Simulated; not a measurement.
**V_C-Ga_C (+1) in a 128-atom cell of C (Fd-3m)**

Wanted: the geometry of V_C-Ga_C at charge +1 in C (Fd-3m), and the states that it brings. We take a cell of 128 host atoms with 1 site emptied and Ga put on another atom's site.

Calculated with an electronic-structure code; plane-wave PAW DFT, PBEsol; relaxation and single points of a defect supercell at fixed charge in a uniform background.

### 1. The structure

The cell holds 127 atoms: 126 C and 1 Ga. Cell: a = 10.052 Å, b = 10.052 Å, c = 10.052 Å, α = 60.0°, β = 60.0°, γ = 60.0°. It derives from C (space group Fd-3m). Nearest the centre at fractional (0.406, 0.531, 0.531): Ga54 at 0.77 Å, C53 at 1.94 Å, C55 at 1.94 Å, C85 at 1.94 Å, C84 at 1.94 Å, C78 at 1.94 Å, C61 at 1.94 Å, C56 at 2.63 Å. The cell carries charge +1.

Known beforehand: the electronic dielectric constant, 5.87, and the static one, 5.87, from a response run on this crystal (DFPT, PBEsol) at that run's own cell.

The cell's shortest repeat is 10.1 Å.

### 2. Relaxing the atoms, PBEsol

Random displacements of about 0.05 Å break the site symmetry at the start, so that the relaxation can reach a distorted minimum if there is one. Forces are taken at one point at (¼, ¼, ¼). The cell holds 1 electron fewer than the neutral one, with a uniform background that keeps it neutral on the whole.

Contents of qp1.relax/input.yaml:

```yaml
crystal:
  lattice:
    - [0.0, 7.10752372, 7.10752372]
    - [7.10752372, 0.0, 7.10752372]
    - [7.10752372, 7.10752372, 0.0]
  atoms:
    - { symbol: C, position: [0.0, 0.0, 0.0] }
    - { symbol: C, position: [0.0625, 0.0625, 0.0625] }
[... 19 atom lines left out ...]
    - { symbol: C, position: [0.0625, 0.5625, 0.5625] }
    - { symbol: C, position: [0.0, 0.5, 0.75] }
    - { symbol: C, position: [0.0625, 0.5625, 0.8125] }
[... 4 atom lines left out ...]
    - { symbol: C, position: [0.0, 0.75, 0.5] }
    - { symbol: C, position: [0.0625, 0.8125, 0.5625] }
    - { symbol: C, position: [0.0, 0.75, 0.75] }
[... 3 atom lines left out ...]
    - { symbol: C, position: [0.25, 0.0, 0.25] }
[... 1 atom line left out ...]
    - { symbol: C, position: [0.25, 0.0, 0.5] }
[... 3 atom lines left out ...]
    - { symbol: C, position: [0.25, 0.25, 0.0] }
[... 3 atom lines left out ...]
    - { symbol: C, position: [0.25, 0.25, 0.5] }
    - { symbol: C, position: [0.3125, 0.3125, 0.5625] }
    - { symbol: C, position: [0.25, 0.25, 0.75] }
    - { symbol: C, position: [0.3125, 0.3125, 0.8125] }
    - { symbol: C, position: [0.25, 0.5, 0.0] }
[... 2 atom lines left out ...]
    - { symbol: C, position: [0.3125, 0.5625, 0.3125] }
    - { symbol: C, position: [0.25, 0.5, 0.5] }
    - { symbol: Ga, position: [0.3125, 0.5625, 0.5625] }
    - { symbol: C, position: [0.25, 0.5, 0.75] }
    - { symbol: C, position: [0.3125, 0.5625, 0.8125] }
[... 2 atom lines left out ...]
    - { symbol: C, position: [0.25, 0.75, 0.25] }
    - { symbol: C, position: [0.3125, 0.8125, 0.3125] }
    - { symbol: C, position: [0.25, 0.75, 0.5] }
    - { symbol: C, position: [0.3125, 0.8125, 0.5625] }
    - { symbol: C, position: [0.25, 0.75, 0.75] }
[... 12 atom lines left out ...]
    - { symbol: C, position: [0.5625, 0.3125, 0.3125] }
    - { symbol: C, position: [0.5, 0.25, 0.5] }
    - { symbol: C, position: [0.5625, 0.3125, 0.5625] }
    - { symbol: C, position: [0.5, 0.25, 0.75] }
    - { symbol: C, position: [0.5625, 0.3125, 0.8125] }
[... 2 atom lines left out ...]
    - { symbol: C, position: [0.5, 0.5, 0.25] }
    - { symbol: C, position: [0.5625, 0.5625, 0.3125] }
    - { symbol: C, position: [0.5625, 0.5625, 0.5625] }
    - { symbol: C, position: [0.5, 0.5, 0.75] }
    - { symbol: C, position: [0.5625, 0.5625, 0.8125] }
[... 1 atom line left out ...]
    - { symbol: C, position: [0.5625, 0.8125, 0.0625] }
    - { symbol: C, position: [0.5, 0.75, 0.25] }
    - { symbol: C, position: [0.5625, 0.8125, 0.3125] }
    - { symbol: C, position: [0.5, 0.75, 0.5] }
[... 13 atom lines left out ...]
    - { symbol: C, position: [0.75, 0.25, 0.25] }
    - { symbol: C, position: [0.8125, 0.3125, 0.3125] }
    - { symbol: C, position: [0.75, 0.25, 0.5] }
    - { symbol: C, position: [0.8125, 0.3125, 0.5625] }
[... 4 atom lines left out ...]
    - { symbol: C, position: [0.75, 0.5, 0.25] }
    - { symbol: C, position: [0.8125, 0.5625, 0.3125] }
    - { symbol: C, position: [0.75, 0.5, 0.5] }
[... 10 atom lines left out ...]
    - { symbol: C, position: [0.8125, 0.8125, 0.8125] }
  host:
    repeats: [4, 4, 4]
    atoms:
      - { symbol: C, position: [0.0, 0.0, 0.0] }
      - { symbol: C, position: [0.25, 0.25, 0.25] }
total_charge: 1
basis:
  ecutwfc: 420
  xc_grid: 2
hamiltonian:
  xc: pbesol
  pseudopotentials: { kind: paw, paw: { folder: soft_1 }, xc_functional: pbe }
kpoints:
  mp_grid: { grid: [1, 1, 1], shift: [0.25, 0.25, 0.25] }
scf:
  occupations: { method: fixed }
  max_iter: 80
output:
  forces: true
  charged_corrections:
    epsilon: 5.87
    static_epsilon: 5.87
    defect_position: [0.40625, 0.53125, 0.53125]
relax:
  f_tol: 0.02
  max_steps: 80
  random_displacement: { amplitude: 0.05, seed: 3667 }
checkpoint:
  write: "../qp1.relax.run"
  compress: false
  write_wavefunctions: true
  write_every: 100000
```

Run with:

```sh
$ dft run input.yaml --threads 4 --pin off --max-ram 15073MiB --backend cpu --events-out ev --progress --plain --runs-dir out
```

Numbers of over 12 decimals in the logs are rounded to 6 here.

Output:

```text
[... repeated set-up lines and file paths are left out, and long positions are rounded to six places ...]
Engine: dft, aarch64-unknown-linux-gnu
Pseudopotentials: kind: paw
Pseudopotential: C, paw, valence charge 4, recommended cutoff 420 eV (normal), soft_1/C.paw
Pseudopotential: Ga, paw, valence charge 13, recommended cutoff 420 eV (normal), soft_1/Ga.paw
Functional definition: PBEsol
  exchange = pbesol_x
  correlation = pbesol_c
Crystal: 127 atoms, lattice volume = 718.100 Å³
Basis set: ecut = 420 eV, 14163 PW (Γ), exchange–correlation on 144×144×144 points (8 copies of the dense FFT grid, shifted against one another)
Bands: 385, of which v1, the nominal top of the filled ones, is band 258 counted from 1 (257 counted from 0)
Symmetry: 1 space group operations
k-points: 1
Non-local potential: C, projectors of the file, l = 0: 2, l = 1: 2, l = 2: 1
Non-local potential: Ga, projectors of the file, l = 0: 2, l = 1: 2, l = 2: 3, l = 3: 1
PAW form: soft (Blöchl's): semilocal exchange-correlation on the pseudo side does not see the compensation charge
PAW frozen core: C, regenerated for the run's functional, and the local potential with it (the file was generated under x = pbe(κ = 0.804, μ = 0.219515), c = pbe(β = 0.066725))
PAW frozen core: Ga, regenerated for the run's functional, and the local potential with it (the file was generated under x = pbe(κ = 0.804, μ = 0.219515), c = pbe(β = 0.066725))
PAW one-centre angular grid: C, 110 points (default); XC on 64 Gauss nodes
PAW one-centre angular grid: Ga, 590 points (default); XC on 64 Gauss nodes
Initial density: superposition of atomic densities (chi_scale 0.1, normalization cell, long waves kept (reshape's long-wave potential 0.34 eV rms))
Initial wavefunctions: pseudopotential atomic-orbital guess
Functional: x = pbesol(κ = 0.804, μ = 0.123457), c = pbesol(β = 0.046)
SCF iter   1: F=—  HF=-34853.459151 eV  |F-HF|=—  |Δ(HF+E_count)|=         —  Δρ=1.44e-1  dr2=1.18e2  ethr=3.10e-3  ⟨swp⟩=5.0  Hψ=1300  notcnv=0  defer=125
preconditioner: auto → Resta (q_TF=auto, 2.582 Å⁻¹)  ε∞=4.3  [insulator: Δε(μ)=1.194 eV  Ē_g=17.297 eV  n_scr=180 (ndim 8)  ℏωp=31.5 eV  f_vac=0.000  ε∞_Penn≈4.3]
SCF iter   2: F=—  HF=-34822.230032 eV  |F-HF|=—  |Δ(HF+E_count)|=    3.12e1  Δρ=7.55e-2  dr2=3.07e1  ethr=3.10e-3  ⟨swp⟩=3.0  Hψ=656  notcnv=0  defer=125
SCF iter   3: F=—  HF=-34811.355698 eV  |F-HF|=—  |Δ(HF+E_count)|=    1.09e1  Δρ=1.78e-2  dr2=2.80e0  ethr=3.10e-3  ⟨swp⟩=3.0  Hψ=525  notcnv=0  defer=125
SCF iter   4: F=—  HF=-34810.656794 eV  |F-HF|=—  |Δ(HF+E_count)|=   6.99e-1  Δρ=7.26e-3  dr2=4.19e-1  ethr=5.43e-4  ⟨swp⟩=3.0  Hψ=644  notcnv=0  defer=125
SCF iter   5: F=—  HF=-34810.624641 eV  |F-HF|=—  |Δ(HF+E_count)|=   3.22e-2  Δρ=2.13e-3  dr2=2.27e-2  ethr=8.11e-5  ⟨swp⟩=3.0  Hψ=511  notcnv=0  defer=125
SCF iter   6: F=—  HF=-34810.634255 eV  |F-HF|=—  |Δ(HF+E_count)|=   9.61e-3  Δρ=7.76e-4  dr2=3.44e-3  ethr=4.40e-6  ⟨swp⟩=2.0  Hψ=512  notcnv=0  defer=125
SCF iter   7: F=—  HF=-34810.633836 eV  |F-HF|=—  |Δ(HF+E_count)|=   4.19e-4  Δρ=2.60e-4  dr2=4.12e-4  ethr=6.66e-7  ⟨swp⟩=2.0  Hψ=630  notcnv=0  defer=125
SCF iter   8: F=—  HF=-34810.633889 eV  |F-HF|=—  |Δ(HF+E_count)|=   5.30e-5  Δρ=7.32e-5  dr2=1.60e-5  ethr=7.99e-8  ⟨swp⟩=2.0  Hψ=507  notcnv=0  defer=125
SCF iter   9: F=-34810.633911 eV  HF=-34810.633913 eV  |F-HF|=1.37e-6  |Δ(HF+E_count)|=   2.41e-5  Δρ=2.43e-5  dr2=3.88e-6  ethr=1.94e-9  ⟨swp⟩=4.0  Hψ=923  notcnv=0
SCF 1 converged in 9 iterations: F = -34810.633911 eV  dr2 = 3.88e-6
  greatest PAW one-centre occupation: 0.998 electrons in one spin orbital (limit 2), on the Ga atom at site 53 (counted from 0), in its partial waves of l = 2
relax step   1: F+E_penalty+E_count = -34810.63391129 eV  Δ(F+E_penalty+E_count) = +0.000e0 eV  max|allowed force component| = 1.506e1 eV/Å  Δτ_max = 0.0000 Å  (9 SCF iters, dr2 threshold 1.00e-5 eV, accepted)
[... the SCF cycles and remarks between the steps are left out from here to the last step ...]
relax step   2: F+E_penalty+E_count = -34822.00817009 eV  Δ(F+E_penalty+E_count) = -1.137e1 eV  max|allowed force component| = 6.506e0 eV/Å  Δτ_max = 0.1504 Å  (6 SCF iters, dr2 threshold 1.00e-4 eV, accepted)
relax step   3: F+E_penalty+E_count = -34825.29607766 eV  Δ(F+E_penalty+E_count) = -3.288e0 eV  max|allowed force component| = 3.572e0 eV/Å  Δτ_max = 0.1640 Å  (6 SCF iters, dr2 threshold 1.00e-4 eV, accepted)
relax step   4: F+E_penalty+E_count = -34826.19897818 eV  Δ(F+E_penalty+E_count) = -9.029e-1 eV  max|allowed force component| = 2.567e0 eV/Å  Δτ_max = 0.2000 Å  (7 SCF iters, dr2 threshold 1.00e-4 eV, accepted)
relax step   5: F+E_penalty+E_count = -34826.81773992 eV  Δ(F+E_penalty+E_count) = -6.188e-1 eV  max|allowed force component| = 8.846e-1 eV/Å  Δτ_max = 0.1989 Å  (7 SCF iters, dr2 threshold 1.00e-4 eV, accepted)
relax step   6: F+E_penalty+E_count = -34826.91016549 eV  Δ(F+E_penalty+E_count) = -9.243e-2 eV  max|allowed force component| = 8.169e-2 eV/Å  Δτ_max = 0.1226 Å  (6 SCF iters, dr2 threshold 9.29e-5 eV, accepted)
relax step   7: F+E_penalty+E_count = -34826.91001078 eV  Δ(F+E_penalty+E_count) = +1.547e-4 eV  max|allowed force component| = 9.341e-2 eV/Å  Δτ_max = 0.0091 Å  (5 SCF iters, dr2 threshold 4.17e-7 eV, rejected (line search))
relax step   8: F+E_penalty+E_count = -34826.91018308 eV  Δ(F+E_penalty+E_count) = -1.758e-5 eV  max|allowed force component| = 8.196e-2 eV/Å  Δτ_max = 0.0000 Å  (6 SCF iters, accepted)
relax step   9: F+E_penalty+E_count = -34826.91001517 eV  Δ(F+E_penalty+E_count) = +1.679e-4 eV  max|allowed force component| = 9.351e-2 eV/Å  Δτ_max = 0.0091 Å  (5 SCF iters, dr2 threshold 4.20e-7 eV, rejected (line search))
SCF iter   1: F=—  HF=-34826.911776 eV  |F-HF|=—  |Δ(HF+E_count)|=         —  Δρ=2.97e-4  dr2=4.17e-4  ethr=8.45e-7  ⟨swp⟩=5.0  Hψ=728  notcnv=0  defer=125
SCF iter   2: F=—  HF=-34826.911655 eV  |F-HF|=—  |Δ(HF+E_count)|=   1.21e-4  Δρ=1.48e-4  dr2=9.35e-5  ethr=8.07e-8  ⟨swp⟩=3.0  Hψ=571  notcnv=0  defer=119
SCF iter   3: F=—  HF=-34826.910934 eV  |F-HF|=—  |Δ(HF+E_count)|=   7.21e-4  Δρ=3.27e-5  dr2=1.36e-5  ethr=1.81e-8  ⟨swp⟩=2.0  Hψ=510  notcnv=0  defer=119
SCF iter   4: F=—  HF=-34826.910932 eV  |F-HF|=—  |Δ(HF+E_count)|=   1.91e-6  Δρ=1.10e-5  dr2=1.21e-6  ethr=2.64e-9  ⟨swp⟩=2.0  Hψ=477  notcnv=0  defer=119
SCF iter   5: F=-34826.910932 eV  HF=-34826.910932 eV  |F-HF|=1.68e-8  |Δ(HF+E_count)|=   1.35e-7  Δρ=3.82e-6  dr2=5.66e-8  ethr=1.94e-11  ⟨swp⟩=3.0  Hψ=1097  notcnv=0
SCF 10 converged in 5 iterations: F = -34826.910932 eV  dr2 = 5.66e-8
relax step  10: F+E_penalty+E_count = -34826.91093222 eV  Δ(F+E_penalty+E_count) = -7.491e-4 eV  max|allowed force component| = 4.023e-3 eV/Å  Δτ_max = 0.0043 Å  (5 SCF iters, accepted)
NSCF: frozen V_eff on 1 k-points
the band table was solved once a step of the walk had ended and its energy, with any forces and stress, was formed, with the checks that follow a solve (1766 applications of the Hamiltonian). They found nothing against the state; [...]
SCF converged after 5 iterations
Free energy (F): -34826.910932 eV
Harris-Foulkes:  -34826.910932 eV  (|F-HF|=1.68e-8)
Internal energy: -34826.910932 eV  (E = F + TS)
E sigma→0 (E₀):  -34826.910932 eV
Fermi energy:    13.202594 eV
--- Per-component energies (eV) ---
  E_band       = 2276.241528
  E_kinetic    = 11447.047168
  E_local      = -8131.347949  (includes V_loc(G=0)·N_el)
  E_nonlocal   = 2803.426626
  E_hartree    = 2501.793778
  E_xc         = -6034.894027
  E_vxc        = -7454.407066  (∫ρ·V_xc dr)
  E_paw        = -14058.301846  (= ΣΔE_a)
  E_vpaw       = -1392.064879  (= ΣTr[D̂ρ^β])
  E_aug_tail   = 0.002320  (compensation charges beyond the density's cutoff)
  E_ewald      = -23358.158643
  E_core_change = 3.521640  (= ΣΔE_core)
  E_smearing   = -0.000000  (= −TS)
  E_closure    = -0.000000  (closes the sum)
  E_deformation_potential = 21.888000  (in the stress; not in F)
  Σ components = -34826.910932   (vs F -34826.910932, Δ=0.00e0)
--- Forces (eV/Å), atoms counted from 1 ---
  atom   1  C      0.00018394    -0.00039110    -0.00096030
  atom   2  C     -0.00053319     0.00146254     0.00180965
  [... 50 atoms left out ...]
  atom  53  C      0.00187458     0.00082272    -0.00044837
  atom  54  Ga     0.00383754     0.00228325     0.00069892
  atom  55  C     -0.00029486    -0.00038380     0.00016775
  [... 5 atoms left out ...]
  atom  61  C      0.00011424     0.00027737     0.00272704
  [... 16 atoms left out ...]
  atom  78  C      0.00276725     0.00038306    -0.00034088
  [... 5 atoms left out ...]
  atom  84  C      0.00250571    -0.00106717    -0.00066249
  atom  85  C     -0.00319881     0.00127126    -0.00023760
  atom  86  C     -0.00170005    -0.00299521    -0.00259015
  [... 3 atoms left out ...]
  atom  90  C     -0.00034664    -0.00020465    -0.00107904
  [... 1 atom left out ...]
  atom  92  C     -0.00109971    -0.00255837    -0.00275147
  [... 35 atoms left out ...]
  max |Σ_I F_I| component: 1.32e-4 eV/Å
--- Charged-cell corrections in eV (Makov–Payne, q = +1.000 e, ε = 5.870) ---
  F (periodic)     = -34826.910932  (uncorrected; the corrections below are reported, never added to it)
  E_corr1          = +0.395605  (monopole, q²α_M/2εL)
  F Makov-Payne    = -34826.515327  (F + E_corr1; no measured alignment; for a localised charge, not one spread in a band: unchecked)
  no potential alignment in this run, which stands beside a crystal: run the host's input off dft write-host-input, and read the two finished runs by dft place-levels (neither reads a slab, a wire or a sheet, whose cell leaves a vacuum)
--- Band table (eV) ---
  k-point 0: bands = ["-7.9776", "-7.1202", "-6.6026", "-6.5423", [... 377 left out ...] "24.3794", "24.3945", "24.4162", "24.5439"]
--- Relaxed structure (10 steps of the walk, 8 accepted, 0 SCFs on fresh bases) ---
  F+E_penalty+E_count = -34826.91093222 eV   max|allowed force component| = 4.023e-3 eV/Å
  atoms:
    - { symbol: C, position: [-0.000564, -0.000685, 0.000383] }
    - { symbol: C, position: [0.062091, 0.061745, 0.062816] }
    [... 50 atoms left out ...]
    - { symbol: C, position: [0.250125, 0.491614, 0.492676] }
    - { symbol: Ga, position: [0.405761, 0.530565, 0.531629] }
    - { symbol: C, position: [0.249215, 0.491601, 0.765914] }
    [... 5 atoms left out ...]
    - { symbol: C, position: [0.249212, 0.764831, 0.492677] }
    [... 16 atoms left out ...]
    - { symbol: C, position: [0.562298, 0.296305, 0.570614] }
    [... 5 atoms left out ...]
    - { symbol: C, position: [0.562304, 0.569545, 0.297376] }
    - { symbol: C, position: [0.561371, 0.569548, 0.570613] }
    - { symbol: C, position: [0.498767, 0.499685, 0.753987] }
    [... 3 atoms left out ...]
    - { symbol: C, position: [0.499108, 0.753016, 0.246789] }
    [... 1 atom left out ...]
    - { symbol: C, position: [0.498765, 0.752916, 0.500756] }
    [... 35 atoms left out ...]
```

The job ended after 2.2 min (4 threads of Arm Neoverse V2, shared host; peak memory 1.9 GiB; 8 min of CPU time).

The steps of the relaxation:

```csv
step,energy less that of the first step (eV),largest force component (eV/Å)
1,0.0000,15.0638
2,-11.3743,6.5061
3,-14.6622,3.5722
4,-15.5651,2.5668
5,-16.1838,0.8846
6,-16.2763,0.0817
7,-16.2761,0.0934
8,-16.2763,0.0820
9,-16.2761,0.0935
10,-16.2770,0.0040
```

Relaxation steps 7, 9 were tried and not accepted.

The atoms that moved most (Å, from the sites as typed, ahead of the random displacement, the mean shift of all atoms taken out):

```csv
atom,dx,dy,dz,length
Ga54,-0.441,0.441,0.441,0.763
C55,0.059,0.105,-0.060,0.135
C61,0.059,-0.060,0.105,0.134
C78,-0.052,0.053,-0.112,0.134
C84,-0.052,-0.112,0.053,0.134
C85,0.113,0.047,0.047,0.131
C53,-0.106,-0.054,-0.054,0.131
C108,0.029,-0.027,-0.018,0.044
```

The largest force component ends at 0.0040 eV/Å, within the tolerance of 0.02 eV/Å. The energy fell by 16.28 eV, counted from the randomly displaced start.

Neighbours of the ideal centre at the end:

```csv
atom,distance (Å)
Ga54,0.009
C85,2.026
C84,2.036
C61,2.037
C53,2.040
C78,2.043
C55,2.044
C92,2.651
C90,2.656
C86,2.656
C62,2.656
C60,2.658
C56,2.661
C52,2.662
C83,2.663
C79,2.666
```

(Continued in part 2 of 2.)

[Logs are printed without paths, hosts, clocks, repeated set-up lines and the standing remarks that a program may print on its own settings, such as how far it seeks lower states.]

[Hosts, paths, dates, database ids (printed as entryN), source tags and the programs' standing remarks are cut or masked in the printed files.]

[A defect's name tells the site on which it was built; relaxed atoms can leave that site.]

[For some hosts the program warned that the k-mesh of the response run may be too coarse for force constants and the static dielectric constant; such warnings are not shown here.]
